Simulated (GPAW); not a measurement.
**How KI absorbs and reflects light**

Wanted: where KI starts to absorb, how strongly, and its refractive index.

Main program and level: GPAW 26.7.0; DFT, PBE, plane-wave PAW (GPAW data sets), scalar-relativistic, RPA, optical limit.

## Step 1: The starting structure

It takes space group Fm-3m (No. 225, cubic). Conventional cell: a = 7.066 Å, b = 7.066 Å, c = 7.066 Å, α = 90.00°, β = 90.00°, γ = 90.00°. Nearest to I lie 6 K at 3.53 Å. Nearest to K lie 6 I at 3.53 Å. Farther neighbours and most contacts between anions are not listed.

## Step 2: Ground state

First the ground state: is it a metal or has it a gap?

This step: DFT, PBE, plane-wave PAW (GPAW data sets), scalar-relativistic, ground state (GPAW 26.7.0).

File gs.py:

```python
from ase import Atoms
from ase.dft.bandgap import bandgap
from gpaw import GPAW, PW, FermiDirac

atoms = Atoms(['I', 'K'],
              cell=[[0.000000000000, 3.532775000000, 3.532775000000],
                    [3.532775000000, 0.000000000000, 3.532775000000],
                    [3.532775000000, 3.532775000000, 0.000000000000]],
              scaled_positions=[[0.500000000000, 0.500000000000, 0.500000000000],
                                [0.000000000000, 0.000000000000, 0.000000000000]],
              pbc=[True, True, True])
atoms.calc = GPAW(mode=PW(500), xc='PBE', kpts={'size': (6, 6, 6), 'gamma': True},
                  occupations=FermiDirac(0.05), maxiter=150, txt='gs.txt')
print('energy (eV)', atoms.get_potential_energy())
print('Fermi level (eV)', atoms.calc.get_fermi_level())
print('valence electrons', atoms.calc.get_number_of_electrons())
print('gap (eV)', bandgap(atoms.calc, output=None)[0])
print('direct gap (eV)', bandgap(atoms.calc, direct=True, output=None)[0])
atoms.calc.write('gs.gpw')
```

The run is started by

```bash
$ OMP_NUM_THREADS=1 python gs.py
```

Numbers of over 12 decimals in the logs are rounded to 6 here.

What it wrote:

```text
__  _  _
 | _ |_)|_||  |
 |__||  | ||/\| - 26.7.0

Versions:
  Python: 3.12.14
  ASE:    3.29.0
  Numpy:  2.5.5
  Scipy:  1.18.1
  Libxc:  7.0.0

Input parameters:
  mode=PW(ecut=500.0),
  kpts=MonkhorstPack(size=(6, 6, 6), gamma=True),
  maxiter=150,
  occupations=Occupations(name='fermi-dirac', width=0.05, fixmagmom=False),
  xc=XC(name='PBE')

Diagonalizing LCAO Hamiltonian
Converting LCAO to pw mode

                   I

       K

Atoms  # Å, Bohr magnetons
|   | symbol |        x |        y |        z |    initial magnetic moments |
| 0 |      I | 3.532775 | 3.532775 | 3.532775 | ( 0.0000,  0.0000,  0.0000) |
| 1 |      K | 0.000000 | 0.000000 | 0.000000 | ( 0.0000,  0.0000,  0.0000) |

Unit cell  # Å
| periodic |        x |        y |        z |  lengths |    angles |
|      yes | 0.000000 | 3.532775 | 3.532775 | 4.996098 | 60.000000 |
|      yes | 3.532775 | 0.000000 | 3.532775 | 4.996098 | 60.000000 |
|      yes | 3.532775 | 3.532775 | 0.000000 | 4.996098 | 60.000000 |

Number of symmetries: 48
Symmetry operations  # r_c * U_cc + t_c -> r_c
|    | kind |            matrix            |
|  0 |  σ   |  1, 0, 0,  1, 0,-1,  1,-1, 0 |
|  1 |  C2  |  1, 0, 0,  1,-1, 0,  1, 0,-1 |
|  2 |  E   |  1, 0, 0,  0, 1, 0,  0, 0, 1 |
|  3 |  σ   |  1, 0, 0,  0, 0, 1,  0, 1, 0 |
|  4 |  C4  |  1, 0,-1,  1, 0, 0,  1,-1, 0 |
|  5 |  S6  |  1, 0,-1,  1,-1, 0,  1, 0, 0 |
|  6 |  σ   |  1, 0,-1,  0, 1,-1,  0, 0,-1 |
|  7 |  C3  |  1, 0,-1,  0, 0,-1,  0, 1,-1 |
|  8 |  S6  |  1,-1, 0,  1, 0, 0,  1, 0,-1 |
|  9 |  C4  |  1,-1, 0,  1, 0,-1,  1, 0, 0 |
| 10 |  C3  |  1,-1, 0,  0,-1, 1,  0,-1, 0 |
| 11 |  σ   |  1,-1, 0,  0,-1, 0,  0,-1, 1 |
| 12 |  σ   |  0, 1, 0,  1, 0, 0,  0, 0, 1 |
| 13 |  C4  |  0, 1, 0,  0, 1,-1, -1, 1, 0 |
| 14 |  C3  |  0, 1, 0,  0, 0, 1,  1, 0, 0 |
| 15 |  S6  |  0, 1, 0, -1, 1, 0,  0, 1,-1 |
| 16 |  C2  |  0, 1,-1,  1, 0,-1,  0, 0,-1 |
| 17 |  σ   |  0, 1,-1,  0, 1, 0, -1, 1, 0 |
| 18 |  S4  |  0, 1,-1,  0, 0,-1,  1, 0,-1 |
| 19 |  C4  |  0, 1,-1, -1, 1, 0,  0, 1, 0 |
| 20 |  C3  |  0, 0, 1,  1, 0, 0,  0, 1, 0 |
| 21 |  σ   |  0, 0, 1,  0, 1, 0,  1, 0, 0 |
| 22 |  S6  |  0, 0, 1,  0,-1, 1, -1, 0, 1 |
| 23 |  C4  |  0, 0, 1, -1, 0, 1,  0,-1, 1 |
| 24 |  S4  |  0, 0,-1,  1, 0,-1,  0, 1,-1 |
| 25 |  C3  |  0, 0,-1,  0, 1,-1,  1, 0,-1 |
| 26 |  C2  |  0, 0,-1,  0,-1, 0, -1, 0, 0 |
| 27 |  S6  |  0, 0,-1, -1, 0, 0,  0,-1, 0 |
| 28 |  S4  |  0,-1, 1,  1,-1, 0,  0,-1, 0 |
| 29 |  C4  |  0,-1, 1,  0, 0, 1, -1, 0, 1 |
| 30 |  C2  |  0,-1, 1,  0,-1, 0,  1,-1, 0 |
| 31 |  σ   |  0,-1, 1, -1, 0, 1,  0, 0, 1 |
| 32 |  C3  |  0,-1, 0,  1,-1, 0,  0,-1, 1 |
| 33 |  S6  |  0,-1, 0,  0, 0,-1, -1, 0, 0 |
| 34 |  S4  |  0,-1, 0,  0,-1, 1,  1,-1, 0 |
| 35 |  C2  |  0,-1, 0, -1, 0, 0,  0, 0,-1 |
| 36 |  C2  | -1, 1, 0,  0, 1, 0,  0, 1,-1 |
| 37 |  S6  | -1, 1, 0,  0, 1,-1,  0, 1, 0 |
| 38 |  S4  | -1, 1, 0, -1, 0, 1, -1, 0, 0 |
| 39 |  C3  | -1, 1, 0, -1, 0, 0, -1, 0, 1 |
| 40 |  S6  | -1, 0, 1,  0, 0, 1,  0,-1, 1 |
| 41 |  C2  | -1, 0, 1,  0,-1, 1,  0, 0, 1 |
| 42 |  C3  | -1, 0, 1, -1, 1, 0, -1, 0, 0 |
| 43 |  S4  | -1, 0, 1, -1, 0, 0, -1, 1, 0 |
| 44 |  C2  | -1, 0, 0,  0, 0,-1,  0,-1, 0 |
| 45 |  i   | -1, 0, 0,  0,-1, 0,  0, 0,-1 |
| 46 |  σ   | -1, 0, 0, -1, 1, 0, -1, 0, 1 |
| 47 |  C2  | -1, 0, 0, -1, 0, 1, -1, 1, 0 |

BZ-sampling:
  Number of BZ points: 216
  Number of IBZ points: 16

  Monkhorst-Pack size: [6, 6, 6]
  Monkhorst-Pack shift: [0.083333, 0.083333, 0.083333]

K-points  # in reciprocal-cell coordinates
|     |                                coordinates |     weight |
|   0 | (  0.00000000,   0.00000000,   0.00000000) | 0.00462963 |
|   1 | (  0.16666667,   0.16666667,   0.00000000) | 0.02777778 |
|   2 | (  0.16666667,   0.16666667,   0.16666667) | 0.03703704 |
|   3 | (  0.33333333,   0.16666667,   0.16666667) | 0.05555556 |
|   4 | (  0.33333333,   0.33333333,  -0.33333333) | 0.05555556 |
|   5 | (  0.33333333,   0.33333333,   0.00000000) | 0.02777778 |
|   6 | (  0.33333333,   0.33333333,   0.16666667) | 0.11111111 |
|   7 | (  0.33333333,   0.33333333,   0.33333333) | 0.03703704 |
|   8 | (  0.50000000,   0.33333333,  -0.33333333) | 0.11111111 |
|   9 | (  0.50000000,   0.33333333,  -0.16666667) | 0.05555556 |
| ... |                                            |            |
|  15 | (  0.50000000,   0.50000000,   0.50000000) | 0.01851852 |

Plane wave coefficients: 2253
Cutoff: 500.0 eV

Spin-components: 1 (collinear spins)
Bands:           9
Projectors:      10
Spin-degeneracy: 2
Datatype:        complex128

Parallelization:
  kpt:    1
  domain: 1
  band:   1

Density:
  Valence electrons: 16.0
  Components: 1
  Grid points: [27 27 27]
  Charge: 0.0  # |e|

Potential:
  Grid points: [27 27 27]

species:
  I:
    name:    Iodine
    id:
    Z:       53.0
    valence: 7
    core:    46
    charge:  0.0  # [|e|]
    compensation charges:
      type: gauss
      rc: 0.37  # [Å]
      lmax: 2
    cutoffs:
      filter: 2.06  # [Å]
      core: 2.90  # [Å]
    projectors
    | kind |    occ | energy [eV] | rcut [Å] |
    |   5s |  2.000 |     -17.382 |    1.164 |
    |   5p |  5.000 |      -7.088 |    1.164 |
    |    s |        |       9.829 |    1.164 |
    |    p |        |      20.123 |    1.164 |
    |    d |        |       0.000 |    1.164 |

    Using partial waves for I as LCAO basis

  K:
    name:    Potassium
    id:
    Z:       19.0
    valence: 9
    core:    10
    charge:  0.0  # [|e|]
    compensation charges:
      type: gauss
      rc: 0.35  # [Å]
      lmax: 2
    cutoffs:
      filter: 1.91  # [Å]
      core: 1.27  # [Å]
    projectors
    | kind |    occ | energy [eV] | rcut [Å] |
    |   3s |  2.000 |     -35.338 |    1.122 |
    |   4s |  1.000 |      -2.319 |    1.122 |
    |   3p |  6.000 |     -18.813 |    1.106 |
    |    p |        |       8.398 |    1.106 |
    |    d |        |       0.000 |    0.937 |

    Using partial waves for K as LCAO basis

Reference energy: -209923.048885  # eV

eigensolver:
  PPCG
  Converge bands: occupied
  niter=2

density mixing:
  MSR1-Mixer
  Pratt-step length: 0.05
  Maximum mixing coefficient: 0.75
  Old densities: 10
  SVD Regularization: 0.005
  Good broyden scale: 1.0
  Trust region scale: 1.0
  Backstep threshold: 4.0
  History deletion threshold: 6.0
  Fourier metric: weight=20.0, sigma=0.015

occupation numbers:
  Fermi-Dirac:
    width: 0.0500  # eV

poisson solver:
  ecut: 4000.0  # eV

xc functional:
  name: PBE with 2 nearest neighbor stencil

convergence criteria:
- Maximum [total energy] change in last 3 cyles: 0.0005 eV / valence electron
- Maximum integral of absolute [dens]ity change: 0.0001 electrons / valence electron
- Maximum integral of absolute [eigenst]ate change: 4e-08 eV^2 / valence electron
maximum number of iterations: 150

SCF iterations
|iter     |      energy | eigst |  dens |
|iter:   1||   -5.794509 | -0.32 |       |
|iter:   2||   -5.785843 | -2.15 | -1.36 |
|iter:   3||   -5.721149 | -1.70 | -1.38 |
|iter:   4||   -5.720897 | -2.88 | -1.73 |
|iter:   5||   -5.722287c| -3.94 | -2.11 |
|iter:   6||   -5.722458c| -5.10 | -2.68 |
|iter:   7||   -5.722465c| -6.22 | -3.53 |
|iter:   8||   -5.722466c| -7.08 | -3.95 |
|iter:   9||   -5.722466c| -7.75c| -4.95c|

Converged in 9 steps
SCF loop duration: 10.234 s (1.137 s/step)
Energy contributions relative to reference atoms: (reference = -209923.048885)

Energy contributions:
  Kinetic:           5.186791
  Coulomb:          -4.474382
  Zero:             -0.666341
  External:          0.000000
  Xc:               -5.768534
  Entropy:           0.000000
  Spinorbit:         0.000000
  ----------------------------
  Free energy:      -5.722466
  Extrapolated:     -5.722466

dipole moment: (-25.748971, -25.748971, -25.748971)  # |e|*Ang

Fermi level: 2.227
Eigenvalues  # (at kpt = [0.000, 0.000, 0.000])
| band index |      eig [eV] | occ [0-2] |
|          0 |       -27.999 |     2.000 |
|          1 |       -11.519 |     2.000 |
|          2 |       -11.519 |     2.000 |
|          3 |       -11.519 |     2.000 |
|          4 |       -10.004 |     2.000 |
|          5 |         0.472 |     2.000 |
|          6 |         0.472 |     2.000 |
|          7 |         0.472 |     2.000 |
|          8 |         4.449 |     0.000 |

Gap: 3.977 eV
Transition (v -> c):
  (s=0, k=0, n=7, [0.00, 0.00, 0.00]) -> (s=0, k=0, n=8, [0.00, 0.00, 0.00])
No difference between direct/indirect transitions

--- standard output ---
energy (eV) -5.722466
Fermi level (eV) 2.226913
valence electrons 16.0
gap (eV) 3.976871
direct gap (eV) 3.976871
```

Elapsed: 13 s, on 1 thread of Arm Neoverse N1, shared host; peak memory 0.15 GiB.

Numbers from this step:

| Item | Value |
| --- | --- |
| energy | -5.722 eV |
| Fermi energy | 2.227 eV |
| gap on the k-mesh | 3.977 eV |
| direct gap on the mesh | 3.977 eV |
| electrons | 16 |

There is a gap, 3.98 eV on this mesh (points off the mesh can give less), so no carriers' term is needed.

## Step 3: Bands for the response

At the fixed density, many empty bands are solved on the mesh of the response, since the spectrum sums over them.

This step: DFT, PBE, plane-wave PAW (GPAW data sets), scalar-relativistic, bands at fixed density (GPAW 26.7.0).

File nscf.py:

```python
from ase.dft.bandgap import bandgap
from gpaw import GPAW, FermiDirac

calc = GPAW('gs.gpw').fixed_density(kpts={'size': (9, 9, 9), 'gamma': True}, nbands=78, convergence={'bands': 72},
                                    occupations=FermiDirac(0.001), txt='nscf.txt')
print('gap (eV)', bandgap(calc, output=None)[0])
print('direct gap (eV)', bandgap(calc, direct=True, output=None)[0])
print('top band over the Fermi level (eV)', min(calc.get_eigenvalues(kpt=k)[71] for k in range(len(calc.get_ibz_k_points()))) - calc.get_fermi_level())
calc.write('full.gpw', mode='all')
```

The run is started by

```bash
$ OMP_NUM_THREADS=1 python nscf.py
```

What it wrote:

```text
Diagonalizing LCAO Hamiltonian
Converting LCAO to pw mode
convergence criteria:
- Maximum integral of absolute [eigenst]ate change: 4e-08 eV^2 / valence electron
maximum number of iterations: 150

SCF iterations
|iter     |      energy | eigst |  dens |
|iter:   1||             | +4.14 |       |
|iter:   2||             | +2.92 |       |
|iter:   3||             | +1.87 |       |
|iter:   4||             | +0.96 |       |
|iter:   5||             | +0.27 |       |
|iter:   6||             | -0.34 |       |
|iter:   7||             | -0.98 |       |
|iter:   8||             | -1.53 |       |
|iter:   9||             | -2.14 |       |
|iter:  10||             | -2.70 |       |
|iter:  11||             | -3.31 |       |
|iter:  12||             | -3.91 |       |
|iter:  13||             | -4.53 |       |
|iter:  14||             | -5.11 |       |
|iter:  15||             | -5.70 |       |
|iter:  16||             | -6.23 |       |
|iter:  17||             | -6.71 |       |
|iter:  18||             | -7.07 |       |
|iter:  19||             | -7.39 |       |
|iter:  20||             | -7.60c|       |
SCF steps: 20
  __  _  _
 | _ |_)|_||  |
 |__||  | ||/\| - 26.7.0

Versions:
  Python: 3.12.14
  ASE:    3.29.0
  Numpy:  2.5.5
  Scipy:  1.18.1
  Libxc:  7.0.0

Input parameters:
  mode=PW(ecut=500.0),
  convergence={'bands': 72},
  gpts=array([27, 27, 27]),
  kpts=MonkhorstPack(size=(9, 9, 9), gamma=True),
  maxiter=150,
  nbands=78,
  occupations=Occupations(name='fermi-dirac', width=0.001, fixmagmom=False),
  parallel={},
  xc=XC(name='PBE')

--- standard output ---
gap (eV) 3.976871
direct gap (eV) 3.976871
top band over the Fermi level (eV) 40.983164
```

Wall time 6.6 min (1 thread); peak memory 0.27 GiB.

(Part 1 of 2 ends here.)

[Machine, clock and banner lines and Python warnings are left out of the logs.]

[Logs are printed without paths, hosts, clocks, repeated set-up lines and the standing remarks that a program may print on its own settings, such as how far it seeks lower states.]

[Hosts, paths, dates, database ids (printed as entryN), source tags and the programs' standing remarks are cut or masked in the printed files.]
